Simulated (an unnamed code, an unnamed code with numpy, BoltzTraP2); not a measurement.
# Band extrema and thermoelectric coefficients of Mg2Ge

How do electrons and holes move in Mg2Ge? Find the band edges, their curvature and the transport coefficients against doping.

Program: the unnamed code. Level of theory: DFT PBE, scalar-relativistic, plane waves, PAW. Results are calculated unless marked as measured.

This is a report of a sequence of runs, with most program output left out.

The database entry behind the starting cell differs from later determinations by our own check (0.1 to 0.3 % short, probably kX units), so it need not match the best structure at ambient conditions.

## Step 1: The starting structure

Symmetry: Fm-3m, No. 225, cubic system. The conventional cell has a = 6.378 Å, b = 6.378 Å, c = 6.378 Å, α = 90.00°, β = 90.00°, γ = 90.00°. Mg has 4 Ge at 2.76 Å nearest. Ge has 8 Mg at 2.76 Å nearest. Farther neighbours are not listed.

## Step 2: A first look on a coarse mesh

A coarse mesh with broad smearing shows cheaply whether there is a gap and how far the cell is from rest. The later settings follow from it.

Contents of input.yaml:

```yaml
crystal:
  lattice:
    - [0.0, 3.189, 3.189]
    - [3.189, 0.0, 3.189]
    - [3.189, 3.189, 0.0]
  atoms:
    - { symbol: Mg, position: [0.25, 0.25, 0.25] }
    - { symbol: Mg, position: [0.75, 0.75, 0.75] }
    - { symbol: Ge, position: [0.0, 0.0, 0.0] }
kpoints:
  mp_grid: { grid: [6, 6, 6] }
hamiltonian:
  xc: pbe
scf:
  occupations: { method: gaussian, width: 0.1 }
output:
  forces: true
  stress: true
  eigenvalues: true
```

The run is started by

```bash
$ dft run input.yaml --threads 2 --pin off --max-ram 5120MiB --backend cpu --events-out ev --progress --plain --runs-dir out
```

It took 0.4 s on 2 threads of Intel Xeon 6975P-C (Granite Rapids), shared host; peak memory 0.38 GiB; 0.68 s of CPU time.

This step gave:

```
free energy                         : -8143.3867 eV
energy at zero smearing             : -8143.3862 eV
smearing term TS                    : 9.58e-4 eV
pressure                            : 0.9857 GPa
energy per atom                     : -2714.4621 eV
volume per atom                     : 21.62 Å³
VBM k                               : 0, 0, 0
CBM k                               : 0, -0.5, -0.5
gap on the ground-state mesh        : 0.1404 eV
direct gap on the ground-state mesh : 1.060 eV
```

The cell starts near rest (1.0 GPa), and the mesh shows a gap of 0.14 eV.

## Step 3: Relaxing the structure

Gaps and masses hang on the geometry, which is therefore relaxed at this level first.

input.yaml, the sections that differ from step 2:

```yaml
kpoints:
  mp_grid: { grid: [10, 10, 10] }
scf:
  occupations: { method: gaussian, width: 0.01 }
relax:
  adjacent_minimum: "off"
  f_tol: 0.005
  max_steps: 80
  cell: { stress_tol: 0.05 }
# crystal, hamiltonian, output: as in step 2
```

Elapsed: 3.3 s, on 2 threads; peak memory 0.42 GiB; 6.2 s of CPU time.

The steps of the relaxation:

```csv
step,energy less that of the first step (eV),largest force component (eV/Å),pressure (GPa),volume (Å³)
1,0.0000,0.0000,1.06,64.86
2,-0.0041,0.0000,-0.20,66.48
3,-0.0043,0.0000,-0.01,66.21
4*,-0.0044,0.0000,-0.01,66.21
```

Relaxation steps marked * repeat the geometry before them on a plane-wave basis chosen anew for their cell, so energy and pressure can jump there.

The run keeps the 48 symmetry operations that it works with, so distortions that break them were not tested.

```csv
"conventional cell, symmetrised",before,after,change
a (Å),6.378,6.422,+0.7 %
b (Å),6.378,6.422,+0.7 %
c (Å),6.378,6.422,+0.7 %
volume (Å³/atom),21.62,22.07,+2.1 %
```

The relaxed structure:

```
Mg Ge
1.0
     0.00000    3.21096    3.21096
     3.21096    0.00000    3.21096
     3.21096    3.21096    0.00000
Mg Ge
2 1
Direct
  0.25000 0.25000 0.25000
  0.75000 0.75000 0.75000
  0.00000 0.00000 0.00000
```

This step gave:

| Property | Result |
| --- | --- |
| free energy | -8143.4157 eV |
| pressure | -0.006560 GPa |
| energy per atom | -2714.4719 eV |
| volume per atom | 22.07 Å³ |
| gap on the ground-state mesh | 0.1657 eV |
| direct gap on the ground-state mesh | 0.9462 eV |

The relaxation ends with a pressure of -0.01 GPa.

## Step 4: Tight relaxation

The runs that follow take small differences, which need a base closer to rest than an ordinary relaxation gives.

input.yaml, the sections that differ from step 3:

```yaml
crystal:
  lattice:
    - [0.0, 3.2109592251, 3.2109592251]
    - [3.2109592251, 0.0, 3.2109592251]
    - [3.2109592251, 3.2109592251, 0.0]
  atoms:
    - { symbol: Mg, position: [0.25, 0.25, 0.25] }
    - { symbol: Mg, position: [0.75, 0.75, 0.75] }
    - { symbol: Ge, position: [0.0, 0.0, 0.0] }
relax:
  adjacent_minimum: "off"
  f_tol: 0.001
  max_steps: 60
  cell: { stress_tol: 0.01 }
# kpoints, hamiltonian, scf, output: as in step 3
```

Elapsed: 1.8 s, on 2 threads; peak memory 0.44 GiB.

Little changed from the start: no atom moved by 0.005 Å and no cell edge by 0.1 %.

This step gave:

* pressure: -0.006559 GPa

## Step 5: Bands over the whole zone

Transport needs the bands over the whole zone. They are solved at fixed density on 16×16×16 points, with empty bands.

input.yaml, the sections that differ from step 4:

```yaml
kpoints:
  mp_grid: { grid: [10, 10, 10] }
  band_path:
    path:
      - [[0.0, 0.0, 0.0], [0.5, 0.0, 0.5], [0.625, 0.25, 0.625]]
      - [[0.375, 0.375, 0.75], [0.0, 0.0, 0.0], [0.5, 0.5, 0.5], [0.5, 0.25, 0.75], [0.5, 0.0, 0.5]]
    npoints: 8
scf:
  occupations: { method: gaussian, width: 0.01 }
  n_extra_bands: 9
output:
  eigenvalues: true
  boltztrap: { nscf_kmesh: [16, 16, 16] }
checkpoint:
  read: start.run
  write: ck
  compress: false
  write_wavefunctions: false
  write_every: 100000
# crystal, hamiltonian: as in step 4
# relax: removed
```

Wall time 2.7 s (2 threads); peak memory 0.44 GiB.

Electronic bands along the path, in eV, zero at the Fermi level of the run; v1 is the highest filled band, c1 the lowest empty one:

```csv
point,v3,v2,v1,c1,c2,c3,c4
Γ,-0.08,-0.08,-0.08,0.86,2.71,2.71,2.71
halfway,-2.80,-1.35,-1.35,1.25,1.66,4.94,4.96
X,-4.56,-2.06,-2.06,0.08,0.43,7.71,7.71
halfway,-4.45,-2.70,-1.98,0.31,1.25,6.99,7.05
U,-4.13,-3.54,-1.74,0.62,3.00,5.87,5.95
jump to K,-4.13,-3.54,-1.74,0.62,3.00,5.87,5.95
halfway,-3.21,-2.06,-0.48,2.15,3.44,3.55,3.59
Γ,-0.08,-0.08,-0.08,0.86,2.71,2.71,2.71
halfway,-3.06,-0.52,-0.52,1.25,3.14,3.14,4.61
L,-4.87,-0.81,-0.81,0.85,2.66,2.66,4.71
halfway,-4.48,-2.66,-1.56,2.17,2.24,4.58,5.17
W,-3.72,-3.72,-2.74,2.68,3.60,3.64,3.64
halfway,-4.35,-2.76,-2.46,1.05,1.53,5.71,6.16
X,-4.56,-2.06,-2.06,0.08,0.43,7.71,7.71
```

The path shows an indirect gap of 0.17 eV (valence top at Γ, conduction bottom at X). The least direct gap is 0.95 eV.

## Step 6: Curvature at the band edges

Central differences along 13 directions give the curvature at each extremum. Two step lengths are used, which the caption names.

input.yaml, the sections that differ from step 5:

```yaml
kpoints:
  mp_grid: { grid: [10, 10, 10] }
output:
  eigenvalues: true
  eigenstates:
    kpoints:
      - [0.0, -0.5, -0.5]
      - [0.0, -0.49591168, -0.49591168]
      - [0.00408832, -0.5, -0.49591168]
      - [0.00408832, -0.49591168, -0.5]
      - [0.002890879, -0.497109121, -0.494218242]
      - [-0.002890879, -0.497109121, -0.5]
      - [0.002890879, -0.494218242, -0.497109121]
      - [-0.002890879, -0.5, -0.497109121]
      [... 204 more points cut here ...]
# crystal, hamiltonian, scf, checkpoint: as in step 5
```

The job ended after 3 s (2 threads; peak memory 0.48 GiB; 5.8 s of CPU time).

This step gave:

| Item | Value |
| --- | --- |
| gap | 0.1657 eV |
| least direct gap at the extrema | 0.9462 eV |

Principal masses from central differences at 0.008 and 0.03 1/Å; none where several bands meet, where no mass tensor could be fitted or where the gap at the point is too small for a parabola. Band extrema:

```csv
band,point,k1,k2,k3,valleys in the zone,degeneracy,E - E_VBM (eV),direct gap there (eV),m1 (m_e),m2 (m_e),m3 (m_e),DOS mass of one valley (m_e),conductivity mass (m_e),non-parabolicity (1/eV)
conduction,X,0,-0.5,-0.5,3,1,0.1657,2.145,0.188,0.188,0.551,0.269,0.241,-
conduction,L,0,0,-0.5,4,1,0.9375,1.663,0.0963,0.0963,1.59,0.245,0.14,0.65
conduction,Γ,0,0,0,1,1,0.9462,0.9462,0.0674,0.0674,0.0674,0.0674,0.0674,1.2
valence,Γ,0,0,0,1,3,0,0.9462,-,-,-,-,-,-
```

Cartesian directions of the cell. Directional masses, by row:

```csv
band,point,branch from the edge,offset from the edge (eV),m along 100 (m_e),m along 010 (m_e),m along 001 (m_e),m along 110 (m_e),m along 101 (m_e),m along 011 (m_e),m along 111 (m_e)
conduction,X,1,0,0.552,0.187,0.187,0.28,0.28,0.188,0.241
conduction,L,1,0,0.14,0.14,0.14,0.258,0.0963,0.0963,0.107
conduction,Γ,1,0,0.0674,0.0674,0.0674,0.0674,0.0674,0.0674,0.0674
valence,Γ,1,0,0.343,0.343,0.343,7.92,7.92,7.92,0.951
valence,Γ,2,0,0.343,0.343,0.343,0.345,0.345,0.345,0.951
valence,Γ,3,0,0.0704,0.0704,0.0704,0.059,0.059,0.059,0.0561
```

Band alignment, in eV, zero at the valence-band maximum:

```csv
,energy (eV)
conduction X,0.17
conduction L,0.94
conduction Γ,0.95
valence Γ,0.00
valence Γ,0.00
valence Γ,0.00
```

The refined gap is 0.166 eV, within a few meV of the value on the ground-state mesh. The valence top is threefold here, which spin–orbit coupling would split.

## Step 7: Boltzmann transport at constant relaxation time

Boltzmann transport with one relaxation time: doping only moves the chemical potential, and τ drops out of the Seebeck and Hall coefficients.

This step: DFT PBE, scalar-relativistic, plane waves, PAW (unnamed code with numpy post-processing).

Numbers from this step:

```
hole density-of-states mass at 300 K     : 1.66 m_e, all valleys
electron density-of-states mass at 300 K : 0.604 m_e, all valleys; rough where light
gap used                                 : 0.1657 eV
```

Rigid bands, constant relaxation time; rows that the mesh does not resolve are left out; x, y and z agree. Transport, by row, the first 40 of 48 rows:

```csv
T (K),"doping (cm^-3, + holes)",mu - E_VBM (eV),S x (uV/K),sigma/tau x (1/(Ω m s)),kappa_e/tau x (W/(m K s)),S² sigma/tau x (W/(m K² s)),"R_H, B along z (cm³/C)",Lorenz number (1e-8 V²/K²),conductivity mass (m_e),minority/majority carriers,mean S with tau ~ 1/DOS (uV/K)
300,-1.00e21,0.5625,-40.4,8.08e19,5.96e14,1.32e11,-0.00282,2.46,0.349,1.90e-11,-15.7
300,-3.00e20,0.3813,-59.8,2.48e19,1.81e14,8.85e10,-0.0106,2.44,0.341,7.00e-8,-23.9
300,-1.00e20,0.2787,-93.8,8.96e18,6.15e13,7.88e10,-0.0446,2.29,0.315,1.10e-5,-49.8
300,-3.00e19,0.2099,-161,2.83e18,1.84e13,7.34e10,-0.173,2.16,0.299,5.30e-4,-108.1
300,-1.00e19,0.1688,-234,9.76e17,8.15e12,5.34e10,-0.527,2.78,0.291,0.0078,-181.7
300,-3.00e18,0.1351,-254.8,3.45e17,9.47e12,2.24e10,-1.3,9.14,-,0.088,-256.2
300,-1.00e18,0.1155,-126,2.14e17,1.37e13,3.40e9,-1.13,21.3,-,0.38,-268.3
300,-1.00e17,0.1041,33.4,1.91e17,1.51e13,2.14e8,-0.136,26.4,-,0.91,-232
300,1.00e17,0.1014,74.4,1.91e17,1.52e13,1.06e9,0.15,26.5,-,0.91,-216.2
300,1.00e18,0.0902,235.7,2.12e17,1.39e13,1.18e10,1.17,21.8,-,0.38,-110.9
300,3.00e18,0.0716,371.2,3.38e17,9.67e12,4.66e10,1.38,9.54,-,0.093,131.7
300,1.00e19,0.0417,352.9,9.51e17,7.33e12,1.18e11,0.577,2.57,0.299,0.0096,283.7
300,3.00e19,0.0105,269,2.80e18,1.44e13,2.03e11,0.196,1.72,0.302,9.70e-4,232.7
300,1.00e20,-0.0307,170.7,9.15e18,4.74e13,2.67e11,0.0566,1.73,0.308,5.90e-5,146.2
300,3.00e20,-0.0887,90.9,2.56e19,1.55e14,2.12e11,0.0173,2.02,0.33,2.10e-6,70.4
300,1.00e21,-0.2157,43.1,7.30e19,5.19e14,1.35e11,0.00462,2.37,0.386,4.60e-9,23.5
600,-1.00e21,0.552,-77.8,8.15e19,1.19e15,4.94e11,-0.00291,2.44,0.346,3.60e-6,-35.9
600,-3.00e20,0.3645,-116.6,2.48e19,3.70e14,3.37e11,-0.0106,2.49,0.341,4.50e-4,-56.2
600,-1.00e20,0.2534,-163.9,8.85e18,1.60e14,2.38e11,-0.0377,3.02,0.322,0.011,-101.2
600,-3.00e19,0.1756,-154.6,3.57e18,1.74e14,8.54e10,-0.08,8.12,-,0.15,-147.3
600,-1.00e19,0.1407,-55,2.66e18,2.17e14,8.03e9,-0.047,13.6,-,0.5,-141
600,-3.00e18,0.1273,6.8,2.54e18,2.27e14,1.19e8,-0.0118,14.9,-,0.81,-123.7
600,-1.00e18,0.1234,25.8,2.53e18,2.28e14,1.69e9,-3.29e-4,15,-,0.93,-116.6
600,-1.00e17,0.1217,34.4,2.53e18,2.28e14,3.00e9,0.00489,15,-,0.99,-113.1
600,1.00e17,0.1213,36.3,2.53e18,2.28e14,3.34e9,0.00605,15,-,0.99,-112.3
600,1.00e18,0.1196,44.9,2.54e18,2.28e14,5.12e9,0.0113,15,-,0.93,-108.6
600,3.00e18,0.1158,63.8,2.55e18,2.27e14,1.04e10,0.0227,14.9,-,0.81,-99.6
600,1.00e19,0.103,124.4,2.68e18,2.20e14,4.15e10,0.0573,13.7,-,0.51,-62.3
600,3.00e19,0.072,221.5,3.59e18,1.79e14,1.76e11,0.0908,8.32,-,0.17,52.3
600,1.00e20,0.0106,227.4,8.70e18,1.43e14,4.50e11,0.0489,2.74,0.33,0.018,163
600,3.00e20,-0.0679,155.3,2.42e19,2.86e14,5.83e11,0.0167,1.97,0.351,0.0014,119.1
600,1.00e21,-0.2062,84,7.20e19,9.45e14,5.08e11,0.00456,2.19,0.391,2.90e-5,52.7
900,-1.00e21,0.5357,-111.2,8.23e19,1.79e15,1.02e12,-0.00302,2.42,0.343,2.90e-4,-56.1
900,-3.00e20,0.3382,-159,2.54e19,7.01e14,6.41e11,-0.01,3.07,0.337,0.012,-86.9
900,-1.00e20,0.224,-151.1,1.10e19,6.87e14,2.52e11,-0.0202,6.93,-,0.14,-115.3
900,-3.00e19,0.1643,-56.7,8.01e18,8.42e14,2.57e10,-0.0105,11.7,-,0.52,-102.8
900,-1.00e19,0.1458,-8.4,7.70e18,8.69e14,5.49e8,-0.00199,12.5,-,0.81,-87.2
900,-3.00e18,0.1393,9.5,7.67e18,8.73e14,6.99e8,0.00136,12.6,-,0.94,-80.1
900,-1.00e18,0.1375,14.7,7.67e18,8.74e14,1.66e9,0.00233,12.7,-,0.98,-77.9
900,-1.00e17,0.1366,17,7.67e18,8.74e14,2.22e9,0.00276,12.7,-,1,-76.9
```

Mean of the diagonal. Table of Seebeck coefficient by p-type doping:

```csv
p-type doping (cm^-3),300 K (μV/K),600 K (μV/K),900 K (μV/K)
1.0e17,74.4,36.3,17.5
1.0e18,236,44.9,19.9
3.0e18,371,63.8,25
1.0e19,353,124,42.9
3.0e19,269,222,90.2
1.0e20,171,227,183
3.0e20,90.9,155,187
1.0e21,43.1,84,119
```

Table of density of states by energy, zero at the valence-band maximum; read off at these points:

```csv
energy (eV),density of states (states/eV/cell)
-1.50,1.72
-1.44,1.78
-1.40,1.67
-1.30,1.58
-1.20,1.49
-1.18,1.70
-1.10,1.59
-1.00,1.54
-0.90,1.60
-0.80,1.46
-0.76,1.60
-0.70,1.39
-0.60,0.976
-0.50,0.735
-0.40,0.668
-0.30,0.578
-0.20,0.43
-0.10,0.307
0.00,0.025
0.10,0
0.20,0.037
0.30,0.0940
0.40,0.189
0.50,0.255
0.60,0.368
0.70,0.533
0.80,0.56
0.90,0.636
1.00,0.846
1.10,0.867
1.20,1.09
1.30,1.20
1.40,1.30
1.50,1.53
1.60,1.95
1.62,1.95
```

The hot, lightly doped rows show conduction by both carriers. Its onset is set by the gap, which a semilocal level does not get right.

Settings: bands on 16×16×16 points, 940 star functions (5 a point), sums on 99×99×99; no shift of the gap.

The thermal density-of-states mass of electrons, 0.60 mₑ, agrees with 0.56 mₑ from the curvature and the valley count.

(Continued in part 2 of 2.)

[Launcher and loader lines and one remark on files are left out of these logs.]

[Logs are printed without paths, hosts, clocks, repeated set-up lines and the standing remarks that a program may print on its own settings, such as how far it seeks lower states.]

[Hosts, paths, dates, database ids (printed as entryN), source tags and the programs' standing remarks are cut or masked in the printed files.]
